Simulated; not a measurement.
# SnSe2 (layers cut from the bulk crystal): the gap up the ladder of methods

What gap does each level of theory give for SnSe2 (layers cut from the bulk crystal), and in what time?

Program: an electronic-structure code. Level of theory: density functionals, hybrids and G0W0, plane waves, PAW. Results are calculated unless marked as measured.

### 1. The structure

The cell holds 3 atoms: 2 Se and 1 Sn. Its edges and angles: a = 3.827 Å, b = 3.827 Å, c = 29.600 Å, α = 90.0°, β = 90.0°, γ = 120.0°. It derives from SnSe2. Vacuum lies along c.

Coordinates:

```cif
data_structure
_symmetry_space_group_name_H-M 'P 1'
_symmetry_Int_Tables_number 1
_cell_length_a 3.8274
_cell_length_b 3.8274
_cell_length_c 29.6000
_cell_angle_alpha 90.000
_cell_angle_beta 90.000
_cell_angle_gamma 120.000
_cell_volume 375.52
loop_
_atom_site_label
_atom_site_type_symbol
_atom_site_fract_x
_atom_site_fract_y
_atom_site_fract_z
_atom_site_occupancy
Se1 Se 0.33333 0.66667 0.44598 1
Sn2 Sn 0.00000 0.00000 0.50000 1
Se3 Se 0.66667 0.33333 0.55402 1
```

The structure was relaxed with PBE-D3(BJ). At the settings of the band run the largest force is still 0.08 eV/Å. The runs that relaxed it are not among those shown. The Coulomb interaction is cut off across the vacuum.

The logs state that the PAW files were generated under PBE.

### 2. PBE on the 6×6×1 mesh

Levels along a band path and on the mesh show where this functional puts the band edges.

This step: DFT, PBE, plane waves, PAW; PAW set soft_1.

Input file input.yaml:

```yaml
crystal:
  lattice:
    - [3.8274010816, 0.0, 0.0]
    - [-1.9137005408, 3.3146265671, 0.0]
    - [0.0, 0.0, 29.6]
  atoms:
    - { symbol: Se, position: [0.3333333333, 0.6666666667, 0.4459770115] }
    - { symbol: Sn, position: [0.0, 0.0, 0.5] }
    - { symbol: Se, position: [0.6666666667, 0.3333333333, 0.5540229885] }
  periodic: [true, true, false]
kpoints:
  mp_grid: { grid: [6, 6, 1] }
  band_path:
    path:
      - [0, 0, 0]
      - [0.5, 0, 0]
      - [0.3333333333333, 0.3333333333333, 0]
      - [0, 0, 0]
    npoints: 10
hamiltonian:
  xc: pbe
  pseudopotentials: { kind: paw, paw: { folder: soft_1 } }
scf:
  occupations: { method: fermi_dirac, width: 0.02 }
  n_extra_bands: 5
output:
  eigenvalues: true
  forces: true
  stress: true
  write_density: true
  write_potential: true
  elf: true
  volumetric_format: npy
```

On the command line:

```bash
$ dft run input.yaml --threads 2 --pin off --max-ram 92160MiB --backend cuda --events-out ev --progress --plain --runs-dir out --devices 1 --max-vram 13GiB
```

Numbers of over 12 decimals in the logs are rounded to 6 here.

The program printed:

```text
scf.n_extra_bands = 5 over 23 filled bands (N_el = 46.0): the run solves 28 bands
GPUs: using 1 of 1 available (devices: 1).
Engine: dft, x86_64-unknown-linux-gnu
Pseudopotentials: kind: paw
Pseudopotential: Se, paw, valence charge 16, recommended cutoff 420 eV (normal), soft_1/Se.paw
Pseudopotential: Sn, paw, valence charge 14, recommended cutoff 420 eV (normal), soft_1/Sn.paw
Functional definition: PBE
  parameter kappa = 0.804
  parameter beta = 0.066725
  exchange = pbe_x(kappa = kappa, mu = beta*pi^2/3)
  correlation = pbe_c(beta = beta)
device memory: the entry about to start is reckoned to put 2.9 GiB on a device that reports 62.5 GiB free (of which the cap on the GPU budget leaves the run 13.0 GiB)
GPU FFT provider: cuFFT
GPU libraries: cuBLAS 13.8.2, cuFFT 12.4.0, cuSOLVER 12.3.4
Crystal: 3 atoms, lattice volume = 375.518 Å³
Basis set: ecut = 420 eV, 7323 PW (Γ), exchange–correlation on 54×54×400 points (8 copies of the dense FFT grid, shifted against one another)
Bands: 28, of which v1, the nominal top of the filled ones, is band 23 counted from 1 (22 counted from 0)
Symmetry: 12 space group operations
Space group: P-3m1 (ITA 164), of the structure as read, at distance tolerance 7.2e-5 Å
k-points: 7 of 36
Non-local potential: Se, projectors of the file, l = 0: 2, l = 1: 2, l = 2: 3, l = 3: 1
Non-local potential: Sn, projectors of the file, l = 0: 2, l = 1: 2, l = 2: 2, l = 3: 1
PAW form: soft (Blöchl's): semilocal exchange-correlation on the pseudo side does not see the compensation charge
PAW one-centre angular grid: Se, 590 points (default); XC on 64 Gauss nodes
PAW one-centre angular grid: Sn, 590 points (default); XC on 64 Gauss nodes
Initial density: superposition of atomic densities (neutral atoms: chi_scale 0, normalization atom)
Initial wavefunctions: pseudopotential atomic-orbital guess
GPU buffer pool allocated for 145800 grid points (all kernels)
GPU transforms: local potential and band sums: pruned to the plane-wave sphere, on 25×25×200
Functional: x = pbe(κ = 0.804, μ = 0.219515), c = pbe(β = 0.066725)
iter 1 solved again at ethr=2.28e-3 eV; its pass at ethr=3.10e-3 eV (dr2=1.05e0 eV) is discarded
SCF iter   1: F=—  HF=-16963.746387 eV  |F-HF|=—  |Δ(HF+E_count)|=         —  Δρ=1.37e-2  dr2=1.05e0  ethr=2.28e-3  ⟨swp⟩=1.6  Hψ=1545  notcnv=0
preconditioner: auto → Resta (q_TF=auto, 1.923 Å⁻¹)  ε∞=1.4  [insulator: Δε(μ)=1.093 eV  Ē_g=15.574 eV  σ=0.020 eV  W_gap=1.00  n_scr=36 (ndim 8)  ℏωp=9.8 eV  f_vac=0.763  D(μ)=0.00/eV (n_scr^D=0)  ε∞_Penn≈1.4  vacuum switching on, ρ_ref=1.8e-2 e/Å³]
SCF iter   2: F=—  HF=-16963.484801 eV  |F-HF|=—  |Δ(HF+E_count)|=   2.62e-1  Δρ=5.94e-3  dr2=1.57e-1  ethr=2.27e-3  ⟨swp⟩=4.0  Hψ=377  notcnv=0
SCF iter   3: F=—  HF=-16963.466867 eV  |F-HF|=—  |Δ(HF+E_count)|=   1.79e-2  Δρ=3.13e-3  dr2=3.97e-2  ethr=3.41e-4  ⟨swp⟩=3.4  Hψ=385  notcnv=0  defer=6
SCF iter   4: F=—  HF=-16963.463210 eV  |F-HF|=—  |Δ(HF+E_count)|=   3.66e-3  Δρ=9.40e-4  dr2=2.70e-3  ethr=8.62e-5  ⟨swp⟩=3.0  Hψ=321  notcnv=0  defer=6
SCF iter   5: F=—  HF=-16963.463443 eV  |F-HF|=—  |Δ(HF+E_count)|=   2.33e-4  Δρ=1.49e-4  dr2=7.77e-5  ethr=5.86e-6  ⟨swp⟩=2.9  Hψ=320  notcnv=0  defer=6
SCF iter   6: F=—  HF=-16963.463561 eV  |F-HF|=—  |Δ(HF+E_count)|=   1.18e-4  Δρ=4.43e-5  dr2=7.75e-6  ethr=1.69e-7  ⟨swp⟩=3.4  Hψ=366  notcnv=0  defer=6
SCF iter   7: F=—  HF=-16963.463564 eV  |F-HF|=—  |Δ(HF+E_count)|=   2.78e-6  Δρ=1.29e-5  dr2=3.08e-7  ethr=1.69e-8  ⟨swp⟩=3.1  Hψ=303  notcnv=0  defer=6
SCF iter   8: F=-16963.463564 eV  HF=-16963.463564 eV  |F-HF|=1.07e-8  |Δ(HF+E_count)|=   4.17e-7  Δρ=1.76e-6  dr2=2.19e-8  ethr=2.17e-10  ⟨swp⟩=22.7  Hψ=2057  notcnv=0
SCF 1 converged in 8 iterations: F = -16963.463564 eV  dr2 = 2.19e-8
[...]
device memory: the entry about to start is reckoned to put 2.0 GiB on a device that reports 62.4 GiB free (of which the cap on the GPU budget leaves the run 13.0 GiB)
NSCF: frozen V_eff on 31 k-points
SCF converged after 8 iterations
Free energy (F): -16963.463564 eV
Harris-Foulkes:  -16963.463564 eV  (|F-HF|=1.07e-8)
Internal energy: -16963.463564 eV  (E = F + TS)
E sigma→0 (E₀):  -16963.463564 eV
Fermi energy:    -5.577239 eV
--- Per-component energies (eV) ---
  E_band       = -1498.742772
  E_kinetic    = 389.227485
  E_local      = -93461.266075  (includes V_loc(G=0)·N_el)
  E_nonlocal   = -563.659854
  E_hartree    = 46549.922639
  E_xc         = -295.038383
  E_vxc        = -259.755609  (∫ρ·V_xc dr)
  E_paw        = -8631.801313  (= ΣΔE_a)
  E_vpaw       = -703.160054  (= ΣTr[D̂ρ^β])
  E_aug_tail   = -0.000467  (compensation charges beyond the density's cutoff)
  E_ewald      = 39049.152404
  E_smearing   = -0.000000  (= −TS)
  E_closure    = 0.000000  (closes the sum)
  Σ components = -16963.463564   (vs F -16963.463564, Δ=0.00e0)
--- Forces (eV/Å), atoms counted from 1 ---
  atom   1  Se    -0.00000000     0.00000000    -0.07634492
  atom   2  Sn     0.00000000    -0.00000000     0.00000000
  atom   3  Se     0.00000000    -0.00000000     0.07634492
  max |Σ_I F_I| component: 4.63e-18 eV/Å
--- 2D stress c σ (N/m, compression-positive) ---
        1.014694       0.000000       0.000000
        0.000000       1.014694       0.000000
        0.000000       0.000000       0.000000
  P = ½ c Tr σ = 1.0147 N/m
--- Band table (eV; the first three rows and the last of 7) ---
  k-point 0: bands = [... 19 lower, -6.4237, -6.4237, -6.0367, -6.0367, -4.3743, -2.8491, -1.3408, -1.3408, ... 1 higher]
  k-point 1: bands = [... 19 lower, -7.2244, -7.0814, -6.9381, -5.9759, -3.7278, -2.1059, -1.0297 (-1.0297°), -0.8037, ... 1 higher]
  k-point 2: bands = [... 19 lower, -8.2325, -7.8583, -6.7297, -6.1864, -4.6738, -1.7964, -0.5932, -0.2688, ... 1 higher]
  k-point 6: bands = [... 19 lower, -9.6006, -9.2340, -6.8424, -6.8424, -4.1754, -0.7507, -0.7507, 0.6148, ... 1 higher]
  ° read free of the cell's end (the report's vacuum.weakly_bound_levels)
```

It took 5.6 s on 1 × NVIDIA H100 80GB HBM3 (shared by 6 runs) with 2 threads of AMD EPYC 7R13 (Zen 3), shared host; peak memory 1 GiB; 5.8 s of CPU time.

The column dr2 measures how far the density is from self-consistency, as an energy; F and HF (Harris–Foulkes) agree once it is small.

Numbers from this step:

- filled bands: 23
- gap: 0.7715 eV
- valence top at: k = (0.100, 0.000, 0.000)
- conduction bottom at: M
- least direct gap: 1.117 eV
- cell height: 29.60 Å
- thickness between outer atoms: 3.198 Å
- ionisation potential (top face): 5.964 eV
- electron affinity (top face): 5.193 eV

Over mesh and path the gap is 0.772 eV, from k = (0.100, 0.000, 0.000) to k = (0.500, 0.000, 0.000). The least direct gap found is 1.117 eV, at k = (0.500, 0.000, 0.000). On the 6×6×1 mesh alone the same run gives 0.783 eV, so that mesh misses an edge of PBE: 0.783 − 0.772 = +0.011 eV.

### 3. PBE+SOC on the 6×6×1 mesh

This run has two-component orbitals with spin-orbit coupling.

This step: DFT, PBE with spin-orbit coupling, plane waves, PAW; PAW set soft_1.

input.yaml, the sections that differ from step 2:

```yaml
kpoints:
  mp_grid: { grid: [6, 6, 1] }
  band_path:
    path:
      - [0.0, 0.0, 0.0]
      - [0.5, 0.0, 0.0]
      - [0.3333333333, 0.3333333333, 0.0]
      - [0.1, 0.0, 0.0]
    npoints: 1
hamiltonian:
  xc: pbe
  pseudopotentials: { kind: paw_fr, paw: { folder: soft_1 } }
scf:
  occupations: { method: fermi_dirac, width: 0.02 }
  n_extra_bands: 10
magnetization:
  noncollinear: true
  spin_orbit: true
# crystal, output: as in step 2
```

The program printed:

```text
[...]
GPUs: using 1 of 1 available (devices: 1).
[...]
non-collinear run that drives no moment, with spin-orbit: no starting moment large enough to seed its density (crystal.atoms[].spin), no starting occupations that ask for one, no magnetisation constraint and no magnetic field, so the semilocal B_xc is pinned to zero
[...]
GPU FFT provider: cuFFT
GPU libraries: cuBLAS 13.8.2, cuFFT 12.4.0, cuSOLVER 12.3.4
Crystal: 3 atoms, lattice volume = 375.518 Å³
Basis set: ecut = 420 eV, 7323 PW (Γ), exchange–correlation on 54×54×400 points (8 copies of the dense FFT grid, shifted against one another)
Bands: 56, of which v1, the nominal top of the filled ones, is band 46 counted from 1 (45 counted from 0)
Symmetry: 12 space group operations + 12 with time reversal
[...]
k-points: 7 of 36
[...]
--- Forces (eV/Å), atoms counted from 1 ---
  atom   1  Se    -0.00000000     0.00000000    -0.08159934
  atom   2  Sn    -0.00000000    -0.00000000     0.00000000
  atom   3  Se     0.00000000    -0.00000000     0.08159934
  max |Σ_I F_I| component: 2.10e-30 eV/Å
--- 2D stress c σ (N/m, compression-positive) ---
        1.040640       0.000000       0.000000
       -0.000000       1.040640       0.000000
        0.000000       0.000000       0.000000
  P = ½ c Tr σ = 1.0406 N/m
--- Band table (eV; the first three rows and the last of 7) ---
  k-point 0: bands = [... 42 lower, -6.1818, -6.1818, -5.9002, -5.9002, -4.3578, -4.3578, -2.8893, -2.8893, ... 6 higher]
  k-point 1: bands = [... 42 lower, -6.9042, -6.9042, -5.9638, -5.9638, -3.7223, -3.7223, -2.1416, -2.1416, ... 6 higher]
  k-point 2: bands = [... 42 lower, -6.7527, -6.7527, -6.1646, -6.1646, -4.6628, -4.6628, -1.8157, -1.8157, ... 6 higher]
  k-point 6: bands = [... 42 lower, -6.8763, -6.8763, -6.8044, -6.8044, -4.1690, -4.1690, -0.8467, -0.8467, ... 6 higher]
  ° read free of the cell's end (the report's vacuum.weakly_bound_levels)
[key lines of the parts left out:]
SCF converged after 8 iterations
Magnetization: |M| = 0.0000 μB,  M = (+0.0000, +0.0000, +0.0000) μB
Free energy (F): -16965.936549 eV
Fermi energy:    -5.546234 eV
```

Run time: 9.8 s. Hardware: 1 × NVIDIA H100 80GB HBM3 (shared by 6 runs) with 2 threads; peak memory 1.2 GiB; 7.4 s of CPU time.

This step gave:

```
gap                             : 0.7255 eV
valence top at                  : Γ
conduction bottom at            : M
least direct gap                : 1.104 eV
cell height                     : 29.60 Å
thickness between outer atoms   : 3.198 Å
ionisation potential (top face) : 5.900 eV
electron affinity (top face)    : 5.175 eV
```

Over mesh and listed points the gap is 0.726 eV, from k = Γ to k = (0.500, 0.000, 0.000). The least direct gap found is 1.104 eV, at k = (0.500, 0.000, 0.000). PBE+SOC against PBE: 0.726 − 0.772 = −0.046 eV. Mesh, set of files and cutoff are the same, but the valence top lies at another k point, so this need not be the shift of one pair of states. The spin-orbit run sees mesh and listed points alone, so its gap is an upper bound: the coupling can move an edge off these points, and the change over the zone, its sign included where it is small, is not known.

### 4. HSE06 on the 6×6×1 mesh

HSE06 mixes in a quarter of exact exchange at short range.

This step: DFT, HSE06, plane waves, PAW; PAW set soft_1.

input.yaml, the sections that differ from step 3:

```yaml
hamiltonian:
  xc: hse06
  pseudopotentials: { kind: paw, paw: { folder: soft_1 } }
scf:
  occupations: { method: fixed }
  n_extra_bands: 5
output:
  eigenvalues: true
# crystal, kpoints: as in step 3
# magnetization: removed
```

The program printed:

```text
[...]
GPUs: using 1 of 1 available (devices: 1).
[...]
davidson cushion auto → on  (no smearing: the cushion is to keep the highest requested band from converging to the state above it; pin scf.eigensolver.cushion to override)
[...]
GPU FFT provider: cuFFT
GPU libraries: cuBLAS 13.8.2, cuFFT 12.4.0, cuSOLVER 12.3.4
Crystal: 3 atoms, lattice volume = 375.518 Å³
Basis set: ecut = 420 eV, 7323 PW (Γ)
[...]
k-point 0: bands = [... 19 lower, -7.0321, -7.0321, -6.5837, -6.5837, -4.1681, -2.5827, -0.9817, -0.9817, ... 1 higher]
  k-point 1: bands = [... 19 lower, -7.8818, -7.7443, -7.5805, -6.5188, -3.5070, -1.8068, -0.6761, -0.3906, ... 1 higher]
  k-point 2: bands = [... 19 lower, -9.0083, -8.5957, -7.3806, -6.7509, -4.5325, -1.4792, -0.2805, 0.1940, ... 1 higher]
  k-point 6: bands = [... 19 lower, -10.4986, -10.1010, -7.4877, -7.4877, -3.9764, -0.3708, -0.3708, 1.1328, ... 1 higher]
  the weakly bound empty levels are not read free of the cell's end (exact_exchange)
[key lines of the parts left out:]
Free energy (F): -16970.581607 eV
Fermi energy:    -6.518832 eV
```

Run time: 27 s. Hardware: 1 × NVIDIA H100 80GB HBM3 (shared by 6 runs) with 2 threads; peak memory 1.5 GiB; 25 s of CPU time.

Numbers from this step:

```
gap                             : 1.406 eV
valence top at                  : k = (0.100, 0.000, 0.000)
conduction bottom at            : M
least direct gap                : 1.787 eV
ionisation potential (top face) : 6.507 eV
electron affinity (top face)    : 5.101 eV
exact-exchange fraction         : 0.25
```

Over mesh and listed points the gap is 1.406 eV, from k = (0.100, 0.000, 0.000) to k = (0.500, 0.000, 0.000). The least direct gap found is 1.787 eV, at k = (0.500, 0.000, 0.000). On the 6×6×1 mesh alone the same run gives 1.418 eV, so that mesh misses an edge of HSE06: 1.418 − 1.406 = +0.012 eV. HSE06 against PBE: 1.406 − 0.772 = +0.634 eV, with the same mesh, files and cutoff, and both edges at the same k points.

(Part 1 of 2 ends here.)

[Paths, hosts, dates, memory and timing lines, banners, echoed tables and standing remarks are left out of the program output.]

[Logs are printed without paths, hosts, clocks, repeated set-up lines and the standing remarks that a program may print on its own settings, such as how far it seeks lower states.]

[Runs of the session that timed out or met a known fault of the program may be left out.]

[Cells called generated may have been cut or substituted from an entry of the Crystallography Open Database or the Materials Project.]

[Hosts, paths, dates, database ids (printed as entryN), source tags and the programs' standing remarks are cut or masked in the printed files.]
